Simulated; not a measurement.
## MgH2 (Fm-3m): a soft mode frozen in

Wanted: the energy along a soft mode of MgH2 (Fm-3m) and the structure at the end.

Main program and level: unnamed code; DFT PBEsol, scalar-relativistic, plane waves, norm-conserving pseudopotentials.

Report form: the programs' logs are mostly left out.

## (1) Starting point

Symmetry: Fm-3m, No. 225, cubic system. Conventional cell: a = 4.729 Å, b = 4.729 Å, c = 4.729 Å, α = 90.00°, β = 90.00°, γ = 90.00°. Nearest to Mg lie 8 H at 2.05 Å. H has 4 Mg at 2.05 Å nearest. Farther neighbours are not listed.

## (2) Phonons on a q mesh

The cell comes from relaxations at this level that are not shown. Stability and thermal properties need the whole zone. Linear response on a 4×4×4 q mesh gives force constants as far as a supercell of that size would.

Contents of input.yaml:

```yaml
crystal:
  lattice:
    - [0.0, 2.3644772613, 2.3644772613]
    - [2.3644772613, 0.0, 2.3644772613]
    - [2.3644772613, 2.3644772613, 0.0]
  atoms:
    - { symbol: Mg, position: [0.0, 0.0, 0.0] }
    - { symbol: H, position: [0.75, 0.75, 0.75] }
    - { symbol: H, position: [0.25, 0.25, 0.25] }
kpoints:
  mp_grid: { grid: [16, 16, 16] }
hamiltonian:
  xc: pbesol
  pseudopotentials: { kind: nc }
scf:
  occupations: { method: methfessel_paxton, width: 0.15 }
output:
  eigenvalues: true
phonons:
  method: dfpt
  qmesh: [4, 4, 4]
  temperatures: { t_max: 1000, t_step: 50 }
  qpath:
    path:
      - [[0.0, 0.0, 0.0], [0.5, 0.0, 0.5], [0.625, 0.25, 0.625]]
      - [[0.375, 0.375, 0.75], [0.0, 0.0, 0.0], [0.5, 0.5, 0.5], [0.5, 0.25, 0.75], [0.5, 0.0, 0.5]]
    npoints: 10
```

Run with:

```sh
> dft run input.yaml --threads 4 --pin off --max-ram 7168MiB --backend cpu --events-out ev --progress --plain --runs-dir out
```

It took 12 min on 4 threads of Arm Neoverse V2, shared host; peak memory 6.2 GiB.

This step gave:

| Property | Result |
| --- | --- |
| volume per atom | 8.813 Å³ |
| gap on the k-mesh | 0 eV |
| sum-rule residual before enforcement | 0.001194 eV/Å² |
| lowest frequency on the path | -1276 cm⁻¹ |
| point group | m-3m |
| highest frequency on the path or at a solved wavevector | 1272 cm⁻¹ |
| highest optical mode at the zone centre (no LO-TO term) | 1124 cm⁻¹ |
| lowest optical zone-centre mode | 707.6 cm⁻¹ |
| lowest mode on the q mesh (acoustic modes at Γ apart) | -1276 cm⁻¹ |

Frequencies (cm⁻¹) solved at each irreducible wavevector; negative means imaginary. Frequencies by wavevector, by row:

| q in reciprocal lattice units | star | mode 1 | mode 2 | mode 3 | mode 4 | mode 5 | mode 6 | mode 7 | mode 8 | mode 9 |
| --- | --- | --- | --- | --- | --- | --- | --- | --- | --- | --- |
| 0 0 0 | 1 | 0 | 0 | 0 | 707.6 | 707.6 | 707.6 | 1124 | 1124 | 1124 |
| 0 0 0.25 | 8 | 135.6 | 135.6 | 188.3 | 811.5 | 811.5 | 850.1 | 1078 | 1078 | 1089 |
| 0 0 -0.5 | 4 | 172.3 | 172.3 | 276.4 | 974.1 | 974.1 | 979.5 | 979.5 | 1029 | 1041 |
| 0 0.25 0.25 | 6 | 86.4 | 86.4 | 251.1 | 565.7 | 565.7 | 797.7 | 1091 | 1160 | 1160 |
| 0 0.25 -0.5 | 24 | -377 | 178.1 | 220.6 | 278.3 | 649.3 | 688.8 | 1152 | 1161 | 1218 |
| 0 0.25 -0.25 | 12 | -150.2 | 174 | 264.1 | 329.4 | 899.9 | 922.9 | 1046 | 1085 | 1199 |
| 0 -0.5 -0.5 | 3 | -1276 | 197.1 | 197.1 | 333.2 | 333.2 | 355.7 | 1205 | 1205 | 1272 |
| 0.25 -0.5 -0.25 | 6 | -612 | -547 | 197.2 | 272 | 272 | 1008 | 1008 | 1236 | 1242 |

Interpolated from a 4×4×4 q mesh. Phonon branches along the path, in cm⁻¹:

| point | branch 1 | branch 2 | branch 3 | branch 4 | branch 5 | branch 6 | branch 7 | branch 8 | branch 9 |
| --- | --- | --- | --- | --- | --- | --- | --- | --- | --- |
| Γ | 0 | 0 | 0 | 708 | 708 | 708 | 1124 | 1124 | 1124 |
| halfway | 86 | 86 | 251 | 566 | 566 | 798 | 1091 | 1160 | 1160 |
| X | -1276 | 197 | 197 | 333 | 333 | 356 | 1205 | 1205 | 1272 |
| halfway | -1163 | 195 | 210 | 312 | 429 | 466 | 1196 | 1197 | 1270 |
| U | -872 | 190 | 239 | 288 | 605 | 646 | 1168 | 1176 | 1261 |
| jump to K | -872 | 190 | 239 | 288 | 605 | 646 | 1168 | 1176 | 1261 |
| halfway | 42 | 157 | 233 | 502 | 950 | 988 | 1004 | 1016 | 1158 |
| Γ | 0 | 0 | 0 | 708 | 708 | 708 | 1124 | 1124 | 1124 |
| halfway | 136 | 136 | 188 | 812 | 812 | 850 | 1078 | 1078 | 1089 |
| L | 172 | 172 | 276 | 974 | 974 | 980 | 980 | 1029 | 1041 |
| halfway | 181 | 228 | 238 | 461 | 531 | 1000 | 1000 | 1184 | 1195 |
| W | -612 | -547 | 197 | 272 | 272 | 1008 | 1008 | 1236 | 1242 |
| halfway | -1060 | 180 | 198 | 218 | 321 | 678 | 1161 | 1214 | 1266 |
| X | -1276 | 197 | 197 | 333 | 333 | 356 | 1205 | 1205 | 1272 |

Symmetry leaves 8 wavevectors to solve. The lowest mode among them, the acoustic zeros apart, lies at q = (0, -0.5, -0.5) and is imaginary, 1276.1i cm⁻¹, so the energy falls along it.

## (3) The mode frozen in, largest atomic shift 0 Å

The mode followed lies at q = (0, -0.5, -0.5) with frequency 1276.1i cm⁻¹, the softest among the wavevectors solved. At small amplitude the distorted cell has space group no. 137 by a symmetry search on the positions. The undistorted cell that holds it gives the zero of energy on the same k mesh.

System of this step: MgH2. It takes space group Fm-3m (No. 225, cubic). The conventional cell has a = 4.729 Å, b = 4.729 Å, c = 4.729 Å, α = 90.00°, β = 90.00°, γ = 90.00°. Nearest to Mg lie 8 H at 2.05 Å. H has 4 Mg at 2.05 Å nearest. Farther neighbours are not listed.

Contents of input.yaml:

```yaml
crystal:
  lattice:
    - [0.0, -2.3644772613, -2.3644772613]
    - [0.0, 2.3644772613, -2.3644772613]
    - [4.7289545226, 0.0, 0.0]
  atoms:
    - { symbol: Mg, position: [0.0, 0.0, 0.0] }
    - { symbol: Mg, position: [0.5, 0.5, 0.5] }
    - { symbol: H, position: [0.0, 0.5, 0.25] }
    - { symbol: H, position: [0.5, 0.0, 0.75] }
    - { symbol: H, position: [0.0, 0.5, 0.75] }
    - { symbol: H, position: [0.5, 0.0, 0.25] }
kpoints:
  mp_grid: { grid: [10, 10, 8] }
hamiltonian:
  xc: pbesol
  pseudopotentials: { kind: nc }
scf:
  occupations: { method: methfessel_paxton, width: 0.15 }
output:
  forces: true
  stress: true
  eigenvalues: true
```

Wall time 3.7 s (4 threads); peak memory 0.56 GiB; 14 s of CPU time.

This step gave:

* pressure: 0.04222 GPa
* energy from the undistorted cell: 0 meV/atom

The run ends at a pressure of 0.04 GPa.

## (4) The mode frozen in, largest atomic shift 0.32 Å

The atoms are moved along the unstable eigenvector, the largest shift by 0.32 Å, with the cell fixed.

input.yaml, the sections that differ from step 3:

```yaml
crystal:
  lattice:
    - [0.0, -2.3644772613, -2.3644772613]
    - [0.0, 2.3644772613, -2.3644772613]
    - [4.7289545226, 0.0, 0.0]
  atoms:
    - { symbol: Mg, position: [0.0, 0.0, 0.0] }
    - { symbol: Mg, position: [0.5, 0.5, 0.5] }
    - { symbol: H, position: [0.0, 0.5, 0.3176682337] }
    - { symbol: H, position: [0.5, 0.0, 0.6823317663] }
    - { symbol: H, position: [0.0, 0.5, 0.8176682337] }
    - { symbol: H, position: [0.5, 0.0, 0.1823317663] }
# kpoints, hamiltonian, scf, output: as in step 3
```

Wall time 3.2 s (4 threads); peak memory 0.57 GiB; 12 s of CPU time.

Numbers from this step:

```yaml
pressure: 2.608 GPa
gap_on_the_k_mesh: 0.6971 eV
energy_from_the_undistorted_cell: -36.55 meV/atom
```

The energy, extrapolated to zero smearing, is -36.55 meV/atom against the undistorted cell.

The run ends at a pressure of 2.61 GPa, with forces up to 0.063 eV/Å.

## (5) Energy along the mode, all amplitudes (two of the runs are shown above)

An imaginary frequency means negative curvature, so the energy should fall and then rise again as anharmonic terms take over.

Numbers from this step:

- depth at the lowest point sampled: 36.55 meV/atom
- largest atomic shift at that point: 0.32 Å

The energy from the parent by largest atomic shift:

| largest atomic shift (Å) | energy from the parent (meV/atom) |
| --- | --- |
| 0.000 | 0 |
| 0.040 | -2.68 |
| 0.080 | -8.96 |
| 0.140 | -20.5 |
| 0.220 | -32.8 |
| 0.320 | -36.5 |
| 0.450 | -16.6 |
| 0.600 | 41.5 |

Displacement at unit largest shift by atom:

| atom | x (Å) | y (Å) | z (Å) | size |
| --- | --- | --- | --- | --- |
| Mg1 | 0.00 | 0.00 | 0.00 | 0.00 |
| Mg2 | 0.00 | 0.00 | 0.00 | 0.00 |
| H3 | 1.00 | 0.00 | 0.00 | 1.00 |
| H4 | -1.00 | 0.00 | 0.00 | 1.00 |
| H5 | 1.00 | 0.00 | 0.00 | 1.00 |
| H6 | -1.00 | 0.00 | 0.00 | 1.00 |

The lowest of the steps tried is at 0.32 Å, 36.5 meV/atom below the parent; the bottom of the well need not coincide with a step.

## (6) Relaxing from the distorted cell

Starting from the lowest point found, all atoms and the cell are let go, so that strain and other modes of the same symmetry can join in.

input.yaml: that of step 4 with these lines changed.

```diff
@@ -23 +23,6 @@
   eigenvalues: true
+relax:
+  adjacent_minimum: "off"
+  f_tol: 0.002
+  max_steps: 120
+  cell: { stress_tol: 0.03 }
```

Run time: 39 s. Hardware: 4 threads; peak memory 0.64 GiB; 2.6 min of CPU time.

The steps of the relaxation:

| step | energy less that of the first step (eV) | largest force component (eV/Å) | pressure (GPa) | volume (Å³) |
| --- | --- | --- | --- | --- |
| 1 | 0.0000 | 0.0629 | 2.61 | 52.88 |
| 2 | -0.0855 | 0.0266 | 0.72 | 54.65 |
| 3 | -0.0942 | 0.0240 | -0.07 | 55.66 |
| 4 | -0.0946 | 0.0097 | 0.42 | 55.42 |
| 5 | -0.0950 | 0.0018 | -0.02 | 55.83 |
| 6 | -0.0950 | 0.0001 | 0.00 | 55.81 |
| 7* | -0.0997 | 0.0000 | 0.24 | 55.81 |
| 8 | -0.1003 | 0.0007 | 0.06 | 56.11 |
| 9 | -0.1003 | 0.0000 | 0.00 | 56.21 |
| 10* | -0.1004 | 0.0000 | 0.00 | 56.21 |

Relaxation steps marked * repeat the geometry before them on a plane-wave basis chosen anew for their cell, so energy and pressure can jump there.

Forces are held to the 16 operations that the run works with; a distortion that breaks them can't arise in this run.

| conventional cell, symmetrised | before | after | change |
| --- | --- | --- | --- |
| a (Å) | 3.344 | 3.317 | -0.8 % |
| b (Å) | 3.344 | 3.317 | -0.8 % |
| c (Å) | 4.729 | 5.111 | +8.1 % |
| volume (Å³/atom) | 8.81 | 9.37 | +6.3 % |

The atoms that moved most (Å, as changes of fractional coordinates times the final cell):

| atom | dx | dy | dz | length |
| --- | --- | --- | --- | --- |
| H4 | -0.027 | 0.000 | 0.000 | 0.027 |
| H6 | -0.027 | 0.000 | 0.000 | 0.027 |
| H5 | 0.027 | 0.000 | 0.000 | 0.027 |
| H3 | 0.027 | 0.000 | 0.000 | 0.027 |

Numbers from this step:

- pressure: 0.002624 GPa
- volume per atom: 9.369 Å³
- gap on the k-mesh: 1.335 eV

The distorted start has space group P4_2/nmc; the relaxation ends in P4_2/nmc.

## (7) The new phase in its own primitive cell

The relaxed structure is symmetrised, reduced to its primitive cell and relaxed tightly, as its phonons need.

Contents of input.yaml:

```yaml
crystal:
  lattice:
    - [3.31655238, 0.0, 0.0]
    - [0.0, 3.31655238, 0.0]
    - [0.0, 0.0, 5.1106108242]
  atoms:
    - { symbol: Mg, position: [0.0, 0.0, 0.0] }
    - { symbol: Mg, position: [0.5, 0.5, 0.5] }
    - { symbol: H, position: [0.0, 0.5, 0.3230246121] }
    - { symbol: H, position: [0.5, 0.0, 0.6769753879] }
    - { symbol: H, position: [0.0, 0.5, 0.8230246121] }
    - { symbol: H, position: [0.5, 0.0, 0.1769753879] }
kpoints:
  mp_grid: { grid: [8, 8, 6] }
hamiltonian:
  xc: pbesol
  pseudopotentials: { kind: nc }
scf:
  occupations: { method: fixed }
output:
  forces: true
  stress: true
  eigenvalues: true
relax:
  adjacent_minimum: "off"
  f_tol: 0.001
  max_steps: 60
  cell: { stress_tol: 0.01 }
```

It took 5.4 s on 4 threads; peak memory 0.52 GiB; 21 s of CPU time.

Little changed from the start: no atom moved by 0.005 Å and no cell edge by 0.1 %.

This step gave:

| Property | Result |
| --- | --- |
| pressure | 0.002642 GPa |
| direct gap on mesh | 2.500 eV |

The largest force component left is 0.017 meV/Å and the pressure is 0.003 GPa, within the tolerances set. The cell now holds 9.37 Å³/atom.

## (8) Modes of the new phase, k-mesh 8×8×6, occupations fixed

A relaxed structure may still be a saddle point, so its zone-centre modes are computed. The response to a homogeneous field gives the Born charges and the dielectric tensor, and its change with displacement the Raman tensors.

input.yaml: that of step 7 with these lines changed.

```diff
@@ -20,9 +20,7 @@
 output:
-  forces: true
-  stress: true
   eigenvalues: true
-relax:
-  adjacent_minimum: "off"
-  f_tol: 0.001
-  max_steps: 60
-  cell: { stress_tol: 0.01 }
+phonons:
+  method: dfpt
+  dielectric: true
+  rigid_motions: translations
+  raman: true
```

Wall time 5.2 min (4 threads); peak memory 2.5 GiB.

Numbers from this step:

```
sum-rule residual before enforcement                    : 0.005722 eV/Å²
miss of the charge sum rule                             : 0.001594 e
estimated error of the dielectric tensor                : 0.01285
estimated error of the Born charges                     : 0.01081 e
point group                                             : 4/mmm
highest optical mode at the zone centre (no LO-TO term) : 1434 cm⁻¹
lowest optical zone-centre mode                         : 166.4 cm⁻¹
mean high-frequency dielectric constant                 : 4.656
largest Born charge (third of the trace)                : 1.944 e
mean static dielectric constant                         : 45.15
top of the zone-centre spectrum with the field          : 1434 cm⁻¹
```

Patterns of degenerate modes are one choice out of their space. The modes at Γ (shares of kinetic energy by element, %):

| mode | frequency (cm⁻¹) | symmetry | Mg % | H % |
| --- | --- | --- | --- | --- |
| 1 | 0.0 | acoustic | 92 | 8 |
| 2 | 0.0 | acoustic | 92 | 8 |
| 3 | 0.0 | acoustic | 92 | 8 |
| 4 | 166.4 | Eu | 4 | 96 |
| 5 | 166.4 | Eu | 4 | 96 |
| 6 | 173.6 | Eg | 98 | 2 |
| 7 | 173.6 | Eg | 98 | 2 |
| 8 | 263.4 | B1g | 97 | 3 |
| 9 | 571.1 | A2u | 8 | 92 |
| 10 | 796.0 | Eg | 0 | 100 |
| 11 | 796.0 | Eg | 0 | 100 |
| 12 | 848.4 | A1g | 0 | 100 |
| 13 | 1093.7 | B1g | 3 | 97 |
| 14 | 1114.7 | B2u | 0 | 100 |
| 15 | 1173.7 | Eu | 4 | 96 |
| 16 | 1173.7 | Eu | 4 | 96 |
| 17 | 1434.1 | Eg | 1 | 99 |
| 18 | 1434.1 | Eg | 1 | 99 |

Displacements in mode 4 (166.4 cm⁻¹), the largest set to 1:
```
Mg1  0.00 -0.04  0.00
Mg2  0.00 -0.04  0.00
H3   0.00  1.00  0.00
H4  -0.05 -0.03  0.00
H5  -0.05 -0.03  0.00
H6   0.00  1.00  0.00
```

Displacements in mode 9 (571.1 cm⁻¹), the largest set to 1:
```
Mg1  0.00  0.00 -0.08
Mg2  0.00  0.00 -0.08
H3   0.00  0.00  1.00
H4   0.00  0.00  1.00
H5   0.00  0.00  1.00
H6   0.00  0.00  1.00
```

Optical modes at the zone centre, without and with the macroscopic field of the longitudinal modes; each column is sorted by frequency, so a row need not hold one and the same mode. Modes with and without the field, by row:

| rank among optical modes | no field (cm⁻¹) | q along (1, 0, 0) (cm⁻¹) | q along (0, 0, 1) (cm⁻¹) |
| --- | --- | --- | --- |
| 1 | 166.4 | 166.4 | 166.4 |
| 2 | 166.4 | 173.6 | 166.4 |
| 3 | 173.6 | 173.6 | 173.6 |
| 4 | 173.6 | 263.4 | 173.6 |
| 5 | 263.4 | 514.8 | 263.4 |
| 6 | 571.1 | 571.1 | 796 |
| 7 | 796 | 796 | 796 |
| 8 | 796 | 796 | 848.4 |
| 9 | 848.4 | 848.4 | 1059 |
| 10 | 1094 | 1094 | 1094 |
| 11 | 1115 | 1115 | 1115 |
| 12 | 1174 | 1174 | 1174 |
| 13 | 1174 | 1375 | 1174 |
| 14 | 1434 | 1434 | 1434 |
| 15 | 1434 | 1434 | 1434 |

Born charge (rows field, columns displacement) (e), principal values of the symmetric part by kind of site:

| atom | atoms with these values | low | middle | high | mean |
| --- | --- | --- | --- | --- | --- |
| Mg1 | 2 | 1.89 | 1.89 | 2.04 | 1.94 |
| H3 | 4 | -1.02 | -1.00 | -0.90 | -0.97 |

In full for Mg1:

```
1.89 0.00 0.00
0.00 1.89 0.00
0.00 0.00 2.04
```

High-frequency dielectric tensor:

```
4.51 0.00 0.00
0.00 4.51 0.00
0.00 0.00 4.94
```

Static dielectric tensor (ions relaxed, fixed cell):

```
59.24  0.00  0.00
 0.00 59.24  0.00
 0.00  0.00 16.99
```

Transverse modes. Lines of the infrared spectrum (strongest = 100):

| position (cm⁻¹) | label | relative intensity |
| --- | --- | --- |
| 166 | Eu | 75 |
| 174 | Eg | 0.0 |
| 263 | B1g | 0.0 |
| 571 | A2u | 100 |
| 796 | Eg | 0.0 |
| 848 | A1g | 0.0 |
| 1094 | B1g | 0.0 |
| 1115 | B2u | 0.0 |
| 1174 | Eu | 97 |
| 1434 | Eg | 0.0 |

Activity x (w_L - w)^4 (n + 1)/w, 532 nm, 300 K; modes without the macroscopic field alone. Raman lines, with heights relative to the strongest:

| position (cm⁻¹) | label | relative intensity |
| --- | --- | --- |
| 166 | Eu | 0.0 |
| 174 | Eg | 5.4 |
| 263 | B1g | 1.0 |
| 571 | A2u | 0.0 |
| 796 | Eg | 6.7 |
| 848 | A1g | 100 |
| 1094 | B1g | 0.0 |
| 1115 | B2u | 0.0 |
| 1174 | Eu | 0.0 |
| 1434 | Eg | 7.3 |

Before it was imposed, the acoustic sum rule was missed by 0.0057 eV/Å² and the charge sum rule by 0.0016 e. Small misses are needed for a sound result but don't prove that mesh and cutoff are converged. The lowest optical mode is real, 166 cm⁻¹.

## (9) Outcome

| Property | Result |
| --- | --- |
| unstable mode of the parent | q = (0, -0.5, -0.5), 1276i cm⁻¹ |
| depth at the lowest point sampled | 36.5 meV/atom |
| largest atomic shift at that point | 0.32 Å |
| space group reached (within 0.01 Å) | P4_2/nmc |
| energy gained over the parent (first relaxation, on the mesh of the frozen mode) | 53.3 meV/atom |
| volume per atom, phase reached | 9.37 Å³ |
| gap on the k-mesh, phase reached | 1.34 eV |
| lowest optical zone-centre mode, phase reached | 166 cm⁻¹ |
| highest optical mode at the zone centre (no LO-TO term), phase reached | 1434 cm⁻¹ |

In words: Along this mode the structure falls into P4_2/nmc, 53.3 meV/atom below the parent. At the parent's cell the well is 36.55 meV/atom deep on the steps tried, with its lowest point at a shift of 0.32 Å. Relaxing atoms and cell changes the gain by +16.73 meV/atom against the lowest step (energies at zero smearing). The new phase has no imaginary mode at the zone centre of its cell; other wavevectors were not checked. Of the 2 patterns followed to their end from this parent, this one reaches the lowest energy. Each path keeps the symmetry of its pattern, so a lower phase may lie along a pattern not tried. With no gap, or one that is small against the smearing, the frequencies hang on the k mesh and the smearing, most of all near Kohn anomalies. A phonon run warned that its eigensolver left some bands unconverged in a pass.

[Logs are printed without paths, hosts, clocks, repeated set-up lines and the standing remarks that a program may print on its own settings, such as how far it seeks lower states.]

[Hosts, paths, dates, database ids (printed as entryN), source tags and the programs' standing remarks are cut or masked in the printed files.]
